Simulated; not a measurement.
**The vacancy V_N in AlN (F-43m) at charge +2**

How does the lattice of AlN (F-43m) respond to V_N at charge +2, and which states lie at the filling edge? The model is a cell of 96 host atoms with 1 N taken out.

Calculated with an electronic-structure code; plane-wave PAW DFT, r2SCAN; relaxation and single points of a defect supercell at fixed charge in a uniform background.

## (1) Starting point

The cell holds 95 atoms: 48 Al and 47 N. Its edges and angles: a = 9.269 Å, b = 12.359 Å, c = 12.359 Å, α = 60.0°, β = 60.0°, γ = 60.0°. It derives from AlN (space group F-43m). Nearest the centre at fractional (0.417, 0.562, 0.562): Al84 at 1.89 Å, Al54 at 1.89 Å, Al60 at 1.89 Å, Al53 at 1.89 Å, N61 at 3.09 Å, N30 at 3.09 Å, N55 at 3.09 Å, N24 at 3.09 Å. The cell carries charge +2.

The host's dielectric constants go in as inputs: 4.64 for the electrons alone, 8.51 with the ions, computed on the host (DFPT, PBEsol, on the r2SCAN cell), and a cell off the functional's own equilibrium shifts the ionic part.

The cell's shortest repeat is 9.3 Å.

The total moment is held at 1 μB.

## (2) Relaxing the atoms, r2SCAN

Random displacements of about 0.05 Å break the site symmetry at the start, so that the relaxation can reach a distorted minimum if there is one. Forces are taken at one point at (¼, ¼, ¼). The cell holds 2 electrons fewer than the neutral one, with a uniform background that keeps it neutral on the whole. The electron count is odd, so at least one spin is unpaired; this run locks the moment at 1 μB.

Input file qp2_M1.relax/input.yaml:

```yaml
crystal:
  lattice:
    - [0.0, 6.55418986, 6.55418986]
    - [8.73891982, 0.0, 8.73891982]
    - [8.73891982, 8.73891982, 0.0]
  atoms:
    - { symbol: Al, position: [0.0, 0.0, 0.0] }
    - { symbol: "N", position: [0.08333333, 0.0625, 0.0625] }
    - { symbol: Al, position: [0.0, 0.0, 0.25] }
    - { symbol: "N", position: [0.08333333, 0.0625, 0.3125] }
    - { symbol: Al, position: [0.0, 0.0, 0.5] }
    - { symbol: "N", position: [0.08333333, 0.0625, 0.5625] }
    - { symbol: Al, position: [0.0, 0.0, 0.75] }
    - { symbol: "N", position: [0.08333333, 0.0625, 0.8125] }
    - { symbol: Al, position: [0.0, 0.25, 0.0] }
    - { symbol: "N", position: [0.08333333, 0.3125, 0.0625] }
    - { symbol: Al, position: [0.0, 0.25, 0.25] }
    - { symbol: "N", position: [0.08333333, 0.3125, 0.3125] }
    - { symbol: Al, position: [0.0, 0.25, 0.5] }
    - { symbol: "N", position: [0.08333333, 0.3125, 0.5625] }
    - { symbol: Al, position: [0.0, 0.25, 0.75] }
    - { symbol: "N", position: [0.08333333, 0.3125, 0.8125] }
    - { symbol: Al, position: [0.0, 0.5, 0.0] }
    - { symbol: "N", position: [0.08333333, 0.5625, 0.0625] }
    - { symbol: Al, position: [0.0, 0.5, 0.25] }
    - { symbol: "N", position: [0.08333333, 0.5625, 0.3125] }
    - { symbol: Al, position: [0.0, 0.5, 0.5] }
    - { symbol: "N", position: [0.08333333, 0.5625, 0.5625] }
    - { symbol: Al, position: [0.0, 0.5, 0.75] }
    - { symbol: "N", position: [0.08333333, 0.5625, 0.8125] }
    - { symbol: Al, position: [0.0, 0.75, 0.0] }
    - { symbol: "N", position: [0.08333333, 0.8125, 0.0625] }
    - { symbol: Al, position: [0.0, 0.75, 0.25] }
    - { symbol: "N", position: [0.08333333, 0.8125, 0.3125] }
    - { symbol: Al, position: [0.0, 0.75, 0.5] }
    - { symbol: "N", position: [0.08333333, 0.8125, 0.5625] }
    - { symbol: Al, position: [0.0, 0.75, 0.75] }
    - { symbol: "N", position: [0.08333333, 0.8125, 0.8125] }
    - { symbol: Al, position: [0.33333333, 0.0, 0.0] }
    - { symbol: "N", position: [0.41666667, 0.0625, 0.0625] }
    - { symbol: Al, position: [0.33333333, 0.0, 0.25] }
    - { symbol: "N", position: [0.41666667, 0.0625, 0.3125] }
    - { symbol: Al, position: [0.33333333, 0.0, 0.5] }
    - { symbol: "N", position: [0.41666667, 0.0625, 0.5625] }
    - { symbol: Al, position: [0.33333333, 0.0, 0.75] }
    - { symbol: "N", position: [0.41666667, 0.0625, 0.8125] }
    - { symbol: Al, position: [0.33333333, 0.25, 0.0] }
    - { symbol: "N", position: [0.41666667, 0.3125, 0.0625] }
    - { symbol: Al, position: [0.33333333, 0.25, 0.25] }
    - { symbol: "N", position: [0.41666667, 0.3125, 0.3125] }
    - { symbol: Al, position: [0.33333333, 0.25, 0.5] }
    - { symbol: "N", position: [0.41666667, 0.3125, 0.5625] }
    - { symbol: Al, position: [0.33333333, 0.25, 0.75] }
    - { symbol: "N", position: [0.41666667, 0.3125, 0.8125] }
    - { symbol: Al, position: [0.33333333, 0.5, 0.0] }
    - { symbol: "N", position: [0.41666667, 0.5625, 0.0625] }
    - { symbol: Al, position: [0.33333333, 0.5, 0.25] }
    - { symbol: "N", position: [0.41666667, 0.5625, 0.3125] }
    - { symbol: Al, position: [0.33333333, 0.5, 0.5] }
    - { symbol: Al, position: [0.33333333, 0.5, 0.75] }
    - { symbol: "N", position: [0.41666667, 0.5625, 0.8125] }
    - { symbol: Al, position: [0.33333333, 0.75, 0.0] }
    - { symbol: "N", position: [0.41666667, 0.8125, 0.0625] }
    - { symbol: Al, position: [0.33333333, 0.75, 0.25] }
    - { symbol: "N", position: [0.41666667, 0.8125, 0.3125] }
    - { symbol: Al, position: [0.33333333, 0.75, 0.5] }
    - { symbol: "N", position: [0.41666667, 0.8125, 0.5625] }
    - { symbol: Al, position: [0.33333333, 0.75, 0.75] }
    - { symbol: "N", position: [0.41666667, 0.8125, 0.8125] }
    - { symbol: Al, position: [0.66666667, 0.0, 0.0] }
    - { symbol: "N", position: [0.75, 0.0625, 0.0625] }
    - { symbol: Al, position: [0.66666667, 0.0, 0.25] }
    - { symbol: "N", position: [0.75, 0.0625, 0.3125] }
    - { symbol: Al, position: [0.66666667, 0.0, 0.5] }
    - { symbol: "N", position: [0.75, 0.0625, 0.5625] }
    - { symbol: Al, position: [0.66666667, 0.0, 0.75] }
    - { symbol: "N", position: [0.75, 0.0625, 0.8125] }
    - { symbol: Al, position: [0.66666667, 0.25, 0.0] }
    - { symbol: "N", position: [0.75, 0.3125, 0.0625] }
    - { symbol: Al, position: [0.66666667, 0.25, 0.25] }
    - { symbol: "N", position: [0.75, 0.3125, 0.3125] }
    - { symbol: Al, position: [0.66666667, 0.25, 0.5] }
    - { symbol: "N", position: [0.75, 0.3125, 0.5625] }
    - { symbol: Al, position: [0.66666667, 0.25, 0.75] }
    - { symbol: "N", position: [0.75, 0.3125, 0.8125] }
    - { symbol: Al, position: [0.66666667, 0.5, 0.0] }
    - { symbol: "N", position: [0.75, 0.5625, 0.0625] }
    - { symbol: Al, position: [0.66666667, 0.5, 0.25] }
    - { symbol: "N", position: [0.75, 0.5625, 0.3125] }
    - { symbol: Al, position: [0.66666667, 0.5, 0.5] }
    - { symbol: "N", position: [0.75, 0.5625, 0.5625] }
    - { symbol: Al, position: [0.66666667, 0.5, 0.75] }
    - { symbol: "N", position: [0.75, 0.5625, 0.8125] }
    - { symbol: Al, position: [0.66666667, 0.75, 0.0] }
    - { symbol: "N", position: [0.75, 0.8125, 0.0625] }
    - { symbol: Al, position: [0.66666667, 0.75, 0.25] }
    - { symbol: "N", position: [0.75, 0.8125, 0.3125] }
    - { symbol: Al, position: [0.66666667, 0.75, 0.5] }
    - { symbol: "N", position: [0.75, 0.8125, 0.5625] }
    - { symbol: Al, position: [0.66666667, 0.75, 0.75] }
    - { symbol: "N", position: [0.75, 0.8125, 0.8125] }
  host:
    repeats: [3, 4, 4]
    atoms:
      - { symbol: Al, position: [0.0, 0.0, 0.0] }
      - { symbol: "N", position: [0.25, 0.25, 0.25] }
total_charge: 2
basis:
  ecutwfc: 500
  xc_grid: 2
hamiltonian:
  xc: r2scan
  pseudopotentials: { kind: paw, paw: { folder: soft_1 } }
kpoints:
  mp_grid: { grid: [1, 1, 1], shift: [0.25, 0.25, 0.25] }
magnetization:
  spin_polarized: true
  initial_magnetization: 1
  spin_locking: { lock_magnetization: hard }
scf:
  occupations: { method: fixed }
  max_iter: 80
output:
  forces: true
  charged_corrections:
    epsilon: 4.64
    static_epsilon: 8.51
    defect_position: [0.416667, 0.5625, 0.5625]
relax:
  f_tol: 0.02
  max_steps: 80
  random_displacement: { amplitude: 0.05, seed: 8312 }
checkpoint:
  write: "../qp2_M1.relax.run"
  compress: false
  write_wavefunctions: true
  write_every: 100000
```

On the command line:

```console
$ dft run input.yaml --threads 4 --pin off --max-ram 15073MiB --backend cpu --events-out ev --progress --plain --runs-dir out
```

Numbers of over 12 decimals in the logs are rounded to 6 here.

Log:

```text
[... repeated set-up lines and file paths are left out, and long positions are rounded to six places ...]
Warning: This run holds its total moment fixed (magnetization.spin_locking.lock_magnetization: hard) and mixes its density by anderson or broyden (scf.mixing.algorithm, typed or taken by auto). [...]
Engine: dft, aarch64-unknown-linux-gnu
Pseudopotentials: kind: paw
Pseudopotential: Al, paw, valence charge 3, recommended cutoff 500 eV (meta_gga), soft_1/Al.paw
Pseudopotential: N, paw, valence charge 5, recommended cutoff 500 eV (meta_gga), soft_1/N.paw
Functional definition: r2SCAN
  parameter k0 = 0.174
  parameter k1 = 0.065
  parameter a1 = 4.9479
  exchange = r2scan_x(k0 = k0, k1 = k1, a1 = a1)
  correlation = r2scan_c
Crystal: 95 atoms, lattice volume = 1001.070 Å³
Basis set: ecut = 500 eV, 25403 PW (Γ), exchange–correlation on 144×192×192 points (8 copies of the dense FFT grid, shifted against one another)
Bands: 284, of which v1, the nominal top of the filled ones, is band 189 counted from 1 (188 counted from 0)
Symmetry: 1 space group operations
k-points: 1
Non-local potential: Al, projectors of the file, l = 0: 2, l = 1: 2, l = 2: 1
Non-local potential: N, projectors of the file, l = 0: 2, l = 1: 2, l = 2: 1
PAW form: soft (Blöchl's): semilocal exchange-correlation on the pseudo side does not see the compensation charge
PAW frozen core: Al, regenerated for the run's functional (the file was generated under x = pbe(κ = 0.804, μ = 0.219515), c = pbe(β = 0.066725))
PAW frozen core: N, regenerated for the run's functional (the file was generated under x = pbe(κ = 0.804, μ = 0.219515), c = pbe(β = 0.066725))
PAW one-centre angular grid: Al, 302 points (default); XC on 160 Gauss nodes
PAW one-centre angular grid: N, 302 points (default); XC on 160 Gauss nodes
Initial density: superposition of atomic densities (chi_scale 0.1, normalization cell, long waves kept (reshape's long-wave potential 0.20 eV rms))
Starting moments: Σ|m| = 1 μB on 95 of 95 sites
Initial wavefunctions: pseudopotential atomic-orbital guess
Functional: x = r2scan, c = r2scan; τ floored in thin density (d = 2e-4 eV/Å³)
SCF iter   1: F=—  HF=-44244.120344 eV  |F-HF|=—  |Δ(HF+E_count)|=         —  Δρ=7.01e-2 (↑6.95e-2 ↓7.01e-2)  dr2=2.48e2  dr2_τ=6.67e0  dr2_m=6.20e-2  M=1.000 μB ∫|m|=1.012 μB  β_m=1.20  ethr=3.10e-3  ⟨swp⟩=5.0  Hψ=1785  notcnv=0  defer=179
preconditioner: auto → Resta (q_TF=auto, 2.318 Å⁻¹)  ε∞=3.2  [insulator: Δε(μ)=2.000 eV  Ē_g=15.283 eV  n_scr=206 (ndim 8)  ℏωp=22.8 eV  f_vac=0.000  ε∞_Penn≈3.2]
spin=Collinear: Resta preconditioning applied to the charge; magnetization (m = ρ↑ − ρ↓) channel mixes plain (no charge-response kernel on spin).
SCF iter   2: F=—  HF=-44194.427748 eV  |F-HF|=—  |Δ(HF+E_count)|=    4.97e1  Δρ=3.52e-2 (↑3.52e-2 ↓3.50e-2)  dr2=6.41e1  dr2_τ=5.60e-1  dr2_m=1.56e-3  M=1.000 μB ∫|m|=1.076 μB  β_m=1.20  ethr=3.10e-3  ⟨swp⟩=3.0  Hψ=976  notcnv=0  defer=185  κ⁻¹=1.0e0(r=1)
SCF iter   3: F=—  HF=-44186.860335 eV  |F-HF|=—  |Δ(HF+E_count)|=    7.57e0  Δρ=1.83e-2 (↑1.77e-2 ↓1.83e-2)  dr2=8.56e0  dr2_τ=8.84e-2  dr2_m=7.77e-2  M=1.000 μB ∫|m|=1.245 μB  β_m=1.20  ethr=3.10e-3  ⟨swp⟩=3.0  Hψ=877  notcnv=0  defer=183  κ⁻¹=7.2e-2(r=2)
SCF iter   4: F=—  HF=-44187.833567 eV  |F-HF|=—  |Δ(HF+E_count)|=   9.73e-1  Δρ=1.31e-2 (↑1.29e-2 ↓1.31e-2)  dr2=4.18e0  dr2_τ=4.75e-2  dr2_m=3.95e-3  M=1.000 μB ∫|m|=1.231 μB  β_m=1.20  ethr=2.27e-3  ⟨swp⟩=2.0  Hψ=732  notcnv=0  defer=184  κ⁻¹=8.0e-3(r=3)
SCF iter   5: F=—  HF=-44188.161019 eV  |F-HF|=—  |Δ(HF+E_count)|=   3.27e-1  Δρ=3.85e-3 (↑3.66e-3 ↓3.85e-3)  dr2=4.95e-1  dr2_τ=4.68e-3  dr2_m=7.64e-3  M=1.000 μB ∫|m|=1.348 μB  β_m=1.20  ethr=1.11e-3  ⟨swp⟩=3.0  Hψ=677  notcnv=0  defer=186  κ⁻¹=1.0e-3(r=4)
SCF iter   6: F=—  HF=-44188.193876 eV  |F-HF|=—  |Δ(HF+E_count)|=   3.29e-2  Δρ=1.81e-3 (↑1.81e-3 ↓1.77e-3)  dr2=8.54e-2  dr2_τ=1.95e-3  dr2_m=4.56e-3  M=1.000 μB ∫|m|=1.199 μB  β_m=1.20  ethr=1.31e-4  ⟨swp⟩=2.0  Hψ=872  notcnv=0  defer=186  κ⁻¹=9.1e-4(r=5)
SCF iter   7: F=—  HF=-44188.218942 eV  |F-HF|=—  |Δ(HF+E_count)|=   2.51e-2  Δρ=1.05e-3 (↑8.18e-4 ↓1.05e-3)  dr2=3.33e-2  dr2_τ=3.75e-4  dr2_m=1.20e-3  M=1.000 μB ∫|m|=1.184 μB  β_m=1.20  ethr=2.27e-5  ⟨swp⟩=2.5  Hψ=714  notcnv=0  defer=187  κ⁻¹=1.3e-4(r=6)
SCF iter   8: F=—  HF=-44188.220587 eV  |F-HF|=—  |Δ(HF+E_count)|=   1.64e-3  Δρ=5.75e-4 (↑5.13e-4 ↓5.75e-4)  dr2=9.61e-3  dr2_τ=1.49e-4  dr2_m=4.50e-4  M=1.000 μB ∫|m|=1.185 μB  β_m=1.20  ethr=8.85e-6  ⟨swp⟩=2.5  Hψ=695  notcnv=0  defer=187  κ⁻¹=6.4e-5(r=7)
SCF iter   9: F=—  HF=-44188.221319 eV  |F-HF|=—  |Δ(HF+E_count)|=   7.32e-4  Δρ=2.91e-4 (↑2.60e-4 ↓2.91e-4)  dr2=2.13e-3  dr2_τ=2.76e-5  dr2_m=4.32e-5  M=1.000 μB ∫|m|=1.183 μB  β_m=1.20  ethr=2.55e-6  ⟨swp⟩=2.0  Hψ=673  notcnv=0  defer=187  κ⁻¹=1.1e-5(r=8)
SCF iter  10: F=—  HF=-44188.221791 eV  |F-HF|=—  |Δ(HF+E_count)|=   4.72e-4  Δρ=1.47e-4 (↑1.47e-4 ↓1.47e-4)  dr2=5.69e-4  dr2_τ=8.02e-6  dr2_m=7.03e-6  M=1.000 μB ∫|m|=1.183 μB  β_m=1.20  ethr=5.65e-7  ⟨swp⟩=2.0  Hψ=674  notcnv=0  defer=187  κ⁻¹=1.1e-5(r=8)
[...]
relax step   6: F+E_penalty+E_count = -44191.97477187 eV  Δ(F+E_penalty+E_count) = -2.357e-3 eV  max|allowed force component| = 2.984e-2 eV/Å  Δτ_max = 0.0049 Å  (7 SCF iters, dr2 threshold 4.17e-7 eV, accepted)
[...]
relax step   7: F+E_penalty+E_count = -44191.97503917 eV  Δ(F+E_penalty+E_count) = -2.673e-4 eV  max|allowed force component| = 6.556e-3 eV/Å  Δτ_max = 0.0013 Å  (7 SCF iters, accepted)
NSCF: frozen V_eff on 1 k-points
the band table was solved once a step of the walk had ended and its energy, with any forces and stress, was formed, with the checks that follow a solve (3138 applications of the Hamiltonian). They found nothing against the state; [...]
iter 1 solved again at ethr=1.50e-12 eV; its pass at ethr=3.10e-3 eV (dr2=5.65e-9 eV) is discarded
SCF iter   1: F=—  HF=-44191.975039 eV  |F-HF|=—  |Δ(HF+E_count)|=         —  Δρ=4.73e-7 (↑4.70e-7 ↓4.73e-7)  dr2=5.66e-9  dr2_τ=5.71e-11  dr2_m=3.10e-11  M=1.000 μB ∫|m|=1.100 μB  β_m=1.20  ethr=1.50e-12  ⟨swp⟩=3.0  Hψ=1959  notcnv=0
SCF iter   2: F=-44191.975039 eV  HF=-44191.975039 eV  |F-HF|=1.51e-9  |Δ(HF+E_count)|=   1.28e-9  Δρ=3.52e-7 (↑3.51e-7 ↓3.52e-7)  dr2=3.25e-9  dr2_τ=3.03e-11  dr2_m=1.49e-12  M=1.000 μB ∫|m|=1.100 μB  ethr=1.50e-12  ⟨swp⟩=2.0  Hψ=755  notcnv=0
SCF 8 converged in 2 iterations: F = -44191.975039 eV  dr2 = 3.25e-9
NSCF: frozen V_eff on 1 k-points
the band table was solved once a step of the walk had ended and its energy, with any forces and stress, was formed, with the checks that follow a solve (2027 applications of the Hamiltonian). They found nothing against the state; [...]
SCF converged after 2 iterations
Stability not checked: this state was not tested for a lower state beside it, because the mixer in use, unlike msr1, does not test its closes by its own steps (another_mixer; see scf.mixing.algorithm and scf.lower_state_search)
Magnetization: 1.0000 μB (189.0000 up, 188.0000 down)
Absolute magnetization: 1.1031 μB (∫|ρ↑−ρ↓|, with the PAW one-centre terms)
Spin contamination: 0.0039 ħ² per cell (⟨S²⟩ above its minimum at these occupations)
Per-site moments (μB) at R_I (Å): [(1.4256483550907368e-6, 0.780399), (5.24005615334924e-5, 0.777855), (-1.050262569566387e-5, 0.777855), [... 92 left out ...]
Free energy (F): -44191.975039 eV
Harris-Foulkes:  -44191.975039 eV  (|F-HF|=1.51e-9)
Internal energy: -44191.975039 eV  (E = F + TS)
E sigma→0 (E₀):  -44191.975039 eV
Fermi energy:    7.032682 (↑ 7.032682, ↓ 6.636452) eV
--- Per-component energies (eV) ---
  E_band       = 507.355295
  E_kinetic    = 7406.976943
  E_local      = -10243.534273  (includes V_loc(G=0)·N_el)
  E_nonlocal   = 2057.339573
  E_hartree    = 3845.117026
  E_xc         = -4539.425892
  E_vxc        = -5541.299279  (∫ρ·V_xc dr)
  E_paw        = -28907.383880  (= ΣΔE_a)
  E_vpaw       = -1157.695418  (= ΣTr[D̂ρ^β])
  E_aug_tail   = -0.000396  (compensation charges beyond the density's cutoff)
  E_vtau       = 295.333911  (kinetic-family band-sum trace: ∫τ·v_τ [+ j·A + Jᵃ·Aᵃ] dr)
  E_ewald      = -13806.789406
  E_core_change = -4.274734  (= ΣΔE_core)
  E_smearing   = -0.000000  (= −TS)
  E_closure    = -0.000000  (closes the sum)
  E_deformation_potential = 34.176913  (in the stress; not in F)
  Σ components = -44191.975039   (vs F -44191.975039, Δ=0.00e0)
--- Forces (eV/Å), atoms counted from 1 ---
  atom   1  Al    -0.00250289     0.00080921     0.00186573
  atom   2  N      0.00090714    -0.00128503     0.00009073
  [... 21 atoms left out ...]
  atom  24  N      0.00057963    -0.00229145     0.00053589
  [... 5 atoms left out ...]
  atom  30  N      0.00030438    -0.00363543     0.00085054
  [... 17 atoms left out ...]
  atom  48  N      0.00067279    -0.00039044     0.00025221
  [... 4 atoms left out ...]
  atom  53  Al    -0.00256272     0.00221541    -0.00421843
  atom  54  Al    -0.00126969     0.00302862    -0.00115026
  atom  55  N     -0.00007650    -0.00259057     0.00049804
  [... 4 atoms left out ...]
  atom  60  Al     0.00231551     0.00252394    -0.00013560
  atom  61  N     -0.00067497    -0.00272331     0.00167576
  [... 22 atoms left out ...]
  atom  84  Al     0.00151316     0.00416166    -0.00135044
  atom  85  N     -0.00124769    -0.00319106     0.00072535
  [... 10 atoms left out ...]
  max |Σ_I F_I| component: 1.10e-2 eV/Å
--- Charged-cell corrections in eV (Makov–Payne, q = +2.000 e, ε = 8.510) ---
  F (periodic)     = -44191.975039  (uncorrected; the corrections below are reported, never added to it)
  E_corr1          = +0.963811  (monopole, q²α_M/2εL)
  F Makov-Payne    = -44191.011228  (F + E_corr1; no measured alignment; for a localised charge, not one spread in a band: unchecked)
  no potential alignment in this run, which stands beside a crystal: run the host's input off dft write-host-input, and read the two finished runs by dft place-levels (neither reads a slab, a wire or a sheet, whose cell leaves a vacuum)
--- Band table (eV) ---
  k-point 0 ↑: bands = ["-9.0472", "-8.5076", "-8.3586", "-8.3366", [... 276 left out ...] "18.3135", "18.3491", "18.4034", "18.5357"]
  k-point 0 ↓: bands = ["-9.0340", "-8.4921", "-8.3429", "-8.3178", [... 276 left out ...] "18.3426", "18.3667", "18.4066", "18.5518"]
--- Relaxed structure (7 steps of the walk, 7 accepted, 0 SCFs on fresh bases) ---
  F+E_penalty+E_count = -44191.97503917 eV   max|allowed force component| = 6.556e-3 eV/Å
  atoms:
    - { symbol: Al, position: [-0.000506, -8.021012514889436e-5, 0.000652] }
    - { symbol: N, position: [0.082924, 0.062377, 0.063108] }
    [... 21 atoms left out ...]
    - { symbol: N, position: [0.082087, 0.562956, 0.812755] }
    [... 5 atoms left out ...]
    - { symbol: N, position: [0.082117, 0.811971, 0.563702] }
    [... 17 atoms left out ...]
    - { symbol: N, position: [0.416773, 0.311889, 0.812684] }
    [... 4 atoms left out ...]
    - { symbol: Al, position: [0.323560, 0.492445, 0.493148] }
    - { symbol: Al, position: [0.322365, 0.492007, 0.774016] }
    - { symbol: N, position: [0.416518, 0.562973, 0.812652] }
    [... 4 atoms left out ...]
    - { symbol: Al, position: [0.322393, 0.773262, 0.492716] }
    - { symbol: N, position: [0.416530, 0.811863, 0.563727] }
    [... 22 atoms left out ...]
    - { symbol: Al, position: [0.695668, 0.492240, 0.492952] }
    - { symbol: N, position: [0.748127, 0.562943, 0.563693] }
    [... 10 atoms left out ...]
```

Wall time 5.3 min (4 threads of Arm Neoverse V2, shared host); peak memory 4.4 GiB.

Step by step:

| step | energy less that of the first step (eV) | largest force component (eV/Å) |
| --- | --- | --- |
| 1 | 0.0000 | 1.9656 |
| 2 | -2.2344 | 1.8295 |
| 3 | -3.5031 | 0.5340 |
| 4 | -3.7313 | 0.1616 |
| 5 | -3.7504 | 0.0675 |
| 6 | -3.7528 | 0.0298 |
| 7 | -3.7530 | 0.0066 |

The atoms that moved most (Å, from the sites as typed, ahead of the random displacement, the mean shift of all atoms taken out):

| atom | dx | dy | dz | length |
| --- | --- | --- | --- | --- |
| Al54 | 0.136 | 0.136 | -0.137 | 0.236 |
| Al60 | 0.135 | -0.137 | 0.136 | 0.236 |
| Al84 | -0.134 | 0.126 | 0.127 | 0.223 |
| Al53 | -0.130 | -0.126 | -0.126 | 0.221 |
| Al17 | 0.020 | 0.005 | -0.024 | 0.032 |
| Al5 | 0.020 | -0.024 | 0.005 | 0.031 |
| Al41 | 0.006 | 0.022 | -0.021 | 0.031 |
| Al35 | 0.005 | -0.021 | 0.022 | 0.031 |

The largest force component ends at 0.0066 eV/Å, within the tolerance of 0.02 eV/Å. The energy fell by 3.75 eV, counted from the randomly displaced start.

Neighbours of the ideal centre at the end:

| atom | distance (Å) |
| --- | --- |
| Al53 | 2.111 |
| Al84 | 2.112 |
| Al60 | 2.127 |
| Al54 | 2.134 |
| N85 | 3.082 |
| N52 | 3.083 |
| N83 | 3.084 |
| N59 | 3.085 |
| N22 | 3.088 |
| N46 | 3.088 |
| N77 | 3.088 |
| N61 | 3.089 |
| N30 | 3.092 |
| N55 | 3.094 |
| N48 | 3.095 |
| N24 | 3.097 |

[end of part 1 of 2]

[Logs are printed without paths, hosts, clocks, repeated set-up lines and the standing remarks that a program may print on its own settings, such as how far it seeks lower states.]

[Hosts, paths, dates, database ids (printed as entryN), source tags and the programs' standing remarks are cut or masked in the printed files.]

[A defect's name tells the site on which it was built; relaxed atoms can leave that site.]

[For some hosts the program warned that the k-mesh of the response run may be too coarse for force constants and the static dielectric constant; such warnings are not shown here.]
